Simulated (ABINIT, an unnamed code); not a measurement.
# ZnSiAs2 (I-42d): one start, several treatments of the self-energy

Wanted: the gap of ZnSiAs2 (I-42d) under several approximations, with cost.

Calculated with ABINIT 10.8.3; LDA and many-body steps on it, plane waves.

**1. The starting structure**

It takes space group I-42d (No. 122, tetragonal). Conventional cell: a = 5.607 Å, b = 5.607 Å, c = 10.939 Å, α = 90.00°, β = 90.00°, γ = 90.00°. Nearest to Zn lie 4 As at 2.45 Å. Nearest to Si lie 4 As at 2.37 Å. Nearest to As lie 2 Si at 2.37 Å and 2 Zn at 2.45 Å. Farther neighbours are not listed.

The cell and positions are those that the Materials Project relaxed with its own functionals (PBE, PBE+U or r2SCAN), kept fixed.

**2. Empty states on the mesh, 2×2×2 mesh, 383 bands**

This step: ABINIT 10.8.3; DFT, LDA, plane waves, norm-conserving pseudopotentials.

The sums over transitions need many empty states on a uniform mesh; this step solves for them.

run.abi

```
acell 3*1.0 Angstrom
rprim 
  -2.803481440100 2.803481440100 5.469340040600
  2.803481440100 -2.803481440100 5.469340040600
  2.803481440100 2.803481440100 -5.469340040600
ntypat 3
znucl 30 14 33
natom 8
typat 1 1 2 2 3 3 3 3
xred 
  0.000000000000 0.000000000000 0.000000000000
  0.750000000000 0.250000000000 0.500000000000
  0.500000000000 0.500000000000 0.000000000000
  0.250000000000 0.750000000000 0.500000000000
  0.875000000000 0.862208280000 0.487208280000
  0.137791720000 0.625000000000 0.012791720000
  0.612208280000 0.125000000000 0.987208280000
  0.375000000000 0.387791720000 0.512791720000
pp_dirpath "pseudos"
pseudos "Zn.upf, Si.upf, As.upf"
ecut 44
ngkpt 2 2 2
nshiftk 1
shiftk 0 0 0
kptopt 1
chksymbreak 0
iscf -2
irdden 1
istwfk *1
nband 383
nbdbuf 34
tolwfr 1e-09
nstep 60
prtvol 0
indata_prefix "in"
outdata_prefix "out"
tmpdata_prefix "tmp"
```

The run is started by

```
> OMP_NUM_THREADS=4 mpirun -n 4 abinit run.abi > log
```

Numbers of over 12 decimals in the logs are rounded to 6 here.

What it wrote:

```text
.Version 10.8.3 of ABINIT. v10.8.2 released Aug 2026.

 Symmetries : space group I-4 2 d (#122); Bravais tI (body-center tetrag.)
[... echo of the input left out ...]
== DATASET  1 ==================================================================
-   mpi_nproc: 4, omp_nthreads: 4 (-1 if OMP is not activated)

--- !DatasetInfo
iteration_state: {dtset: 1, }
dimensions: {natom: 8, nkpt: 4, mband: 383, nsppol: 1, nspinor: 1, nspden: 1, mpw: 16202, }
cutoff_energies: {ecut:  44.0, pawecutdg:  -1.0, }
[...]
2.91331    2.91617    2.91837    2.91837    2.93236    2.94939    2.95978    2.97608
   2.97608    2.97853    2.99422    2.99424    2.99517    3.00232    3.00959    3.02545
   3.03234    3.03309    3.04021    3.04179    3.04549    3.04887    3.05250
 prteigrs : prtvol=0 or 1, do not print more k-points.

== END DATASET(S) ==============================================================
================================================================================

 -outvars: echo values of variables after computation  --------
            nband         383
             nkpt           4
          spgroup         122
 [... the other variables as echoed above ...]

 Calculation completed.
```

It took 4.1 min on 4 MPI ranks of Arm Neoverse V1, shared host; peak memory 0.93 GiB; 38 min of CPU time.

This step gave:

```
gap                                                           : 0.9334 eV
k of the valence top                                          : 0, 0, 0
k of the conduction bottom                                    : 0, 0, 0
least direct gap                                              : 0.9334 eV
k points computed                                             : 4
lowest point of the top converged band, above the valence top : 71.1553 eV
```

On this mesh the gap is 0.933 eV.

The density comes from a self-consistent run that is not shown.

**3. Screening, 2×2×2 mesh, 183 bands, screening to 114.3 eV**

The RPA dielectric matrix is built and inverted for each q.

This step: RPA screening on LDA, plane waves, norm-conserving pseudopotentials.

run.abi, as its differences from that of step 2:

```diff
@@ -26,10 +26,11 @@
 chksymbreak 0
-iscf -2
-irdden 1
 istwfk *1
-nband 383
-nbdbuf 34
-tolwfr 1e-09
-nstep 60
-prtvol 0
+occopt 1
+irdwfk 1
+optdriver 3
+nband 183
+ecuteps 4.2
+inclvkb 2
+awtr 1
+symchi 1
 indata_prefix "in"
@@ -37 +38,2 @@
 tmpdata_prefix "tmp"
+gwmem 10
```

The run is started by

```
> OMP_NUM_THREADS=1 mpirun -n 16 abinit run.abi > log
```

What it wrote:

```text
.Version 10.8.3 of ABINIT. v10.8.2 released Aug 2026.

 Symmetries : space group I-4 2 d (#122); Bravais tI (body-center tetrag.)
[... echo of the input left out ...]
== DATASET  1 ==================================================================
-   mpi_nproc: 16, omp_nthreads: 1 (-1 if OMP is not activated)

--- !DatasetInfo
iteration_state: {dtset: 1, }
dimensions: {natom: 8, nkpt: 4, mband: 183, nsppol: 1, nspinor: 1, nspden: 1, mpw: 16202, }
cutoff_energies: {ecut:  44.0, pawecutdg:  -1.0, }
electrons: {nelect:   1.40000000E+02, charge:   0.00000000E+00, occopt:   1.00000000E+00, tsmear:   1.00000000E-02, }

 SCREENING: Calculation of the susceptibility and dielectric matrices

 Based on a program developped by R.W. Godby, V. Olevano, G. Onida, and L. Reining.
 Incorporated in ABINIT by V. Olevano, G.-M. Rignanese, and M. Torrent.
.Using double precision arithmetic ; gwpc =  8

[... cell and pseudopotentials left out ...]
--------------------------------------------------------------------------------

 ==== K-mesh for the wavefunctions ====
 Number of points in the irreducible wedge :     4
[... list of points left out ...]
 Together with  8 symmetry operations and time-reversal symmetry
 yields     8 points in the full Brillouin Zone.

 ==== Q-mesh for the screening function ====
 Number of points in the irreducible wedge :     4
[... list of points left out ...]
 Together with  8 symmetry operations and time-reversal symmetry
 yields     8 points in the full Brillouin Zone.

 setmesh: FFT mesh size selected  =   120x  120x  120
          total number of points  =      1728000

 vcoul_init : cutoff-mode = AUXILIARY_FUNCTION
 q-points for optical limit:   1
     1)      0.000010    0.000020    0.000030

- screening: taking advantage of time-reversal symmetry
- Maximum band index for partially occupied states nbvw = 70
- Remaining bands to be divided among processors   nbcw = 113
- Number of bands treated by each node ~7

 Number of electrons calculated from density =  140.0000; Expected =  140.0000
 average of density, n =  0.120654
 r_s =    1.2554
 omega_plasma =   33.5063 [eV]

 calculating chi0 at frequencies [eV] :
  1    0.000000E+00    0.000000E+00
  2    0.000000E+00    3.350628E+01

--------------------------------------------------------------------------------
  q-point number  1        q = ( 0.000000, 0.000000, 0.000000) [r.l.u.]
--------------------------------------------------------------------------------
[... chi0 elements left out ...]
 For q-point:  0.000010 0.000020 0.000030
  dielectric constant =  42.4985
  dielectric constant without local fields =  45.8656

  Average fulfillment of the sum rule on Im[epsilon] for q-point    1 :     24.06  [%]
[... wings left out ...]
  q-point number  2        q = ( 0.500000, 0.000000, 0.000000) [r.l.u.]
--------------------------------------------------------------------------------
[... chi0 elements left out ...]
  Average fulfillment of the sum rule on Im[epsilon] for q-point    2 :     25.83  [%]

 [... 2 further q-points ...]
```

Wall time 15 min (16 MPI ranks); peak memory 8.4 GiB.

Numbers from this step:

- ε∞ with local fields, on this mesh, along the program's q direction: 42.50
- the same without local fields: 45.87
- plasma frequency: 33.51 eV
- plane waves in the screening matrix: 461

Local fields lower ε∞ by 7 %. On a Γ-centred mesh this coarse the value itself is usually too large, while a short band sum pulls it down.

**4. G0W0, Godby-Needs plasmon pole**

The self-energy is evaluated for the states that the input lists, and the levels follow from it, in one-shot runs by the linearised quasiparticle equation.

This step: G0W0 on LDA, plane waves, norm-conserving pseudopotentials.

run.abi, as its differences from that of step 3:

```diff
@@ -29,8 +29,15 @@
 irdwfk 1
-optdriver 3
+optdriver 4
 nband 183
+gwcalctyp 0
+ecutsigx 44
+symsigma 1
+nkptgw 1
+kptgw 
+  0.0000000000 0.0000000000 0.0000000000
+bdgw 
+  68 72
 ecuteps 4.2
-inclvkb 2
-awtr 1
-symchi 1
+irdscr 1
+ppmodel 1
 indata_prefix "in"
@@ -38,2 +45,2 @@
 tmpdata_prefix "tmp"
-gwmem 10
+gwmem 00
```

What it wrote:

```text
.Version 10.8.3 of ABINIT. v10.8.2 released Aug 2026.

 Symmetries : space group I-4 2 d (#122); Bravais tI (body-center tetrag.)
[... echo of the input left out ...]
== DATASET  1 ==================================================================
-   mpi_nproc: 16, omp_nthreads: 1 (-1 if OMP is not activated)

--- !DatasetInfo
iteration_state: {dtset: 1, }
dimensions: {natom: 8, nkpt: 4, mband: 183, nsppol: 1, nspinor: 1, nspden: 1, mpw: 16202, }
cutoff_energies: {ecut:  44.0, pawecutdg:  -1.0, }
electrons: {nelect:   1.40000000E+02, charge:   0.00000000E+00, occopt:   1.00000000E+00, tsmear:   1.00000000E-02, }

 SIGMA: Calculation of the GW corrections

 Based on a program developped by R.W. Godby, V. Olevano, G. Onida, and L. Reining.
 Incorporated in ABINIT by V. Olevano, G.-M. Rignanese, and M. Torrent.
.Using double precision arithmetic ; gwpc =  8

[... cell and pseudopotentials left out ...]
--------------------------------------------------------------------------------

 ==== K-mesh for the wavefunctions ====
 Number of points in the irreducible wedge :     4
[... list of points left out ...]
 Together with  8 symmetry operations and time-reversal symmetry
 yields     8 points in the full Brillouin Zone.

 ==== Q-mesh for screening function ====
 Number of points in the irreducible wedge :     4
[... list of points left out ...]
 Together with  8 symmetry operations and time-reversal symmetry
 yields     8 points in the full Brillouin Zone.

 vcoul_init : cutoff-mode = AUXILIARY_FUNCTION
 q-points for optical limit:   1
     1)      0.000010    0.000020    0.000030
 setmesh: FFT mesh size selected  =   180x  180x  180
          total number of points  =      5832000

 Number of electrons calculated from density =  140.0000; Expected =  140.0000
 average of density, n =  0.120654
 r_s =    1.2554
 omega_plasma =   33.5063 [eV]

 === KS Band Gaps ===
  >>>> For spin  1
   Minimum direct gap =   0.9333 [eV], located at k-point      :   0.0000  0.0000  0.0000
   Fundamental gap    =   0.9333 [eV], Top of valence bands at :   0.0000  0.0000  0.0000
                                       Bottom of conduction at :   0.0000  0.0000  0.0000
 SIGMA fundamental parameters:
 PLASMON POLE MODEL  1
 number of plane-waves for SigmaX                16159
 number of plane-waves for SigmaC and W            461
 number of plane-waves for wavefunctions         16159
 number of bands                                   183
 number of independent spin polarizations            1
 number of spinorial components                      1
 number of k-points in IBZ                           4
 number of q-points in IBZ                           4
 number of symmetry operations                       8
 number of k-points in BZ                            8
 number of q-points in BZ                            8
 number of frequencies for dSigma/dE                 9
 frequency step for dSigma/dE [eV]                0.25
 number of omega for Sigma on real axis              0
 max omega for Sigma on real axis  [eV]           0.00
 zcut for avoiding poles [eV]                     0.10

 EPSILON^-1 parameters (SCR file):
 dimension of the eps^-1 matrix on file            461
 dimension of the eps^-1 matrix used               461
 number of plane-waves for wavefunctions         16159
 number of bands                                   183
 number of q-points in IBZ                           4
 number of frequencies                               2
 number of real frequencies                          1
 number of imag frequencies                          1

 matrix elements of self-energy operator (all in [eV])

 Perturbative Calculation

--- !SelfEnergy_ee
iteration_state: {dtset: 1, }
kpoint     : [   0.000,    0.000,    0.000, ]
spin       : 1
KS_gap     :    0.933
QP_gap     :    1.623
Delta_QP_KS:    0.689
data: !SigmaeeData |
     Band     E0 <VxcDFT>   SigX SigC(E0)      Z dSigC/dE  Sig(E)    E-E0       E
       68   4.998 -14.656 -15.466   1.575   0.801  -0.248 -14.043   0.612   5.610
       69   4.998 -14.656 -15.466   1.575   0.801  -0.248 -14.043   0.612   5.610
       70   5.130 -14.679 -15.537   1.607   0.801  -0.249 -14.080   0.599   5.730
       71   6.064 -14.129  -9.281  -3.243   0.803  -0.246 -12.841   1.289   7.352
       72   6.202 -10.237  -6.163  -3.261   0.812  -0.231  -9.577   0.660   6.862

== END DATASET(S) ==============================================================
================================================================================

 -outvars: echo values of variables after computation  --------
           etotal      0.0000000000E+00
            nband         183
             nkpt           4
          spgroup         122
 [... the other variables as echoed above ...]

 Calculation completed.
```

It took 48 s on 16 MPI ranks; peak memory 18 GiB; 13 min of CPU time.

This step gave:

- G0W0 gap on the points computed: 1.132 eV
- starting gap on the mesh: 0.9334 eV
- k of the valence top: 0, 0, 0
- k of the conduction bottom: 0, 0, 0
- Z at the valence top: 0.801
- Z at the conduction bottom: 0.812
- least direct G0W0 gap on the computed points: 1.132 eV

The gap on the mesh goes from 0.93 eV to 1.13 eV, a correction of +0.20 eV.

**5. G0W0, Engel-Farid plasmon pole**

run.abi, as its differences from that of step 4:

```diff
@@ -41,3 +41,3 @@
 irdscr 1
-ppmodel 1
+ppmodel 4
 indata_prefix "in"
```

What it wrote:

```text
.Version 10.8.3 of ABINIT. v10.8.2 released Aug 2026.

 Symmetries : space group I-4 2 d (#122); Bravais tI (body-center tetrag.)
[... echo of the input left out ...]
== DATASET  1 ==================================================================
-   mpi_nproc: 16, omp_nthreads: 1 (-1 if OMP is not activated)

--- !DatasetInfo
iteration_state: {dtset: 1, }
dimensions: {natom: 8, nkpt: 4, mband: 183, nsppol: 1, nspinor: 1, nspden: 1, mpw: 16202, }
cutoff_energies: {ecut:  44.0, pawecutdg:  -1.0, }
electrons: {nelect:   1.40000000E+02, charge:   0.00000000E+00, occopt:   1.00000000E+00, tsmear:   1.00000000E-02, }

 SIGMA: Calculation of the GW corrections

 Based on a program developped by R.W. Godby, V. Olevano, G. Onida, and L. Reining.
 Incorporated in ABINIT by V. Olevano, G.-M. Rignanese, and M. Torrent.
.Using double precision arithmetic ; gwpc =  8

[... cell and pseudopotentials left out ...]
--------------------------------------------------------------------------------

 ==== K-mesh for the wavefunctions ====
 Number of points in the irreducible wedge :     4
[... list of points left out ...]
 Together with  8 symmetry operations and time-reversal symmetry
 yields     8 points in the full Brillouin Zone.

 ==== Q-mesh for screening function ====
 Number of points in the irreducible wedge :     4
[... list of points left out ...]
 Together with  8 symmetry operations and time-reversal symmetry
 yields     8 points in the full Brillouin Zone.

 vcoul_init : cutoff-mode = AUXILIARY_FUNCTION
 q-points for optical limit:   1
     1)      0.000010    0.000020    0.000030
 setmesh: FFT mesh size selected  =   180x  180x  180
          total number of points  =      5832000

 Number of electrons calculated from density =  140.0000; Expected =  140.0000
[...]
number of q-points in IBZ                           4
 number of symmetry operations                       8
 number of k-points in BZ                            8
 number of q-points in BZ                            8
 number of frequencies for dSigma/dE                 9
 frequency step for dSigma/dE [eV]                0.25
 number of omega for Sigma on real axis              0
 max omega for Sigma on real axis  [eV]           0.00
 zcut for avoiding poles [eV]                     0.10

 EPSILON^-1 parameters (SCR file):
 dimension of the eps^-1 matrix on file            461
 dimension of the eps^-1 matrix used               461
 number of plane-waves for wavefunctions         16159
 number of bands                                   183
 number of q-points in IBZ                           4
 number of frequencies                               2
 number of real frequencies                          1
 number of imag frequencies                          1

 matrix elements of self-energy operator (all in [eV])

 Perturbative Calculation

--- !SelfEnergy_ee
iteration_state: {dtset: 1, }
kpoint     : [   0.000,    0.000,    0.000, ]
spin       : 1
KS_gap     :    0.933
QP_gap     :    1.588
Delta_QP_KS:    0.655
data: !SigmaeeData |
     Band     E0 <VxcDFT>   SigX SigC(E0)      Z dSigC/dE  Sig(E)    E-E0       E
       68   4.998 -14.656 -15.466   1.441   0.813  -0.230 -14.142   0.513   5.511
       69   4.998 -14.656 -15.466   1.441   0.813  -0.230 -14.142   0.513   5.511
       70   5.130 -14.679 -15.537   1.479   0.813  -0.230 -14.174   0.505   5.635
       71   6.064 -14.129  -9.281  -3.426   0.815  -0.227 -12.969   1.160   7.224
       72   6.202 -10.237  -6.163  -3.377   0.823  -0.215  -9.663   0.573   6.775

== END DATASET(S) ==============================================================
================================================================================

 -outvars: echo values of variables after computation  --------
           etotal      0.0000000000E+00
            nband         183
             nkpt           4
          spgroup         122
 [... the other variables as echoed above ...]

 Calculation completed.
```

The job ended after 49 s (16 MPI ranks; peak memory 18 GiB; 13 min of CPU time).

This step gave:

```
G0W0 gap on the points computed              : 1.140 eV
starting gap on the mesh                     : 0.9334 eV
k of the valence top                         : 0, 0, 0
k of the conduction bottom                   : 0, 0, 0
Z at the valence top                         : 0.813
Z at the conduction bottom                   : 0.823
least direct G0W0 gap on the computed points : 1.140 eV
```

Against G0W0 in ABINIT (2×2×2 mesh, 183 bands, screening to 114.3 eV, Godby-Needs plasmon pole), the gap moves by +0.008 eV.

[end of part 1 of 2]

[Paths, hosts, dates, memory and timing lines, banners, echoed tables and standing remarks are left out of the program output.]

[Logs are printed without paths, hosts, clocks, repeated set-up lines and the standing remarks that a program may print on its own settings, such as how far it seeks lower states.]

[Runs of the session that timed out or met a known fault of the program may be left out.]

[Hosts, paths, dates, database ids (printed as entryN), source tags and the programs' standing remarks are cut or masked in the printed files.]

[G0W0 gaps are taken among the corrected bands and points alone; a level outside them can change the order at an edge.]

[Where the unnamed code stands beside ABINIT at settings called matched, ABINIT's density can come from a denser mesh and the files from another edition; pairs whose starting gaps differed by over 0.03 eV were left out, so agreement reads better than it is.]
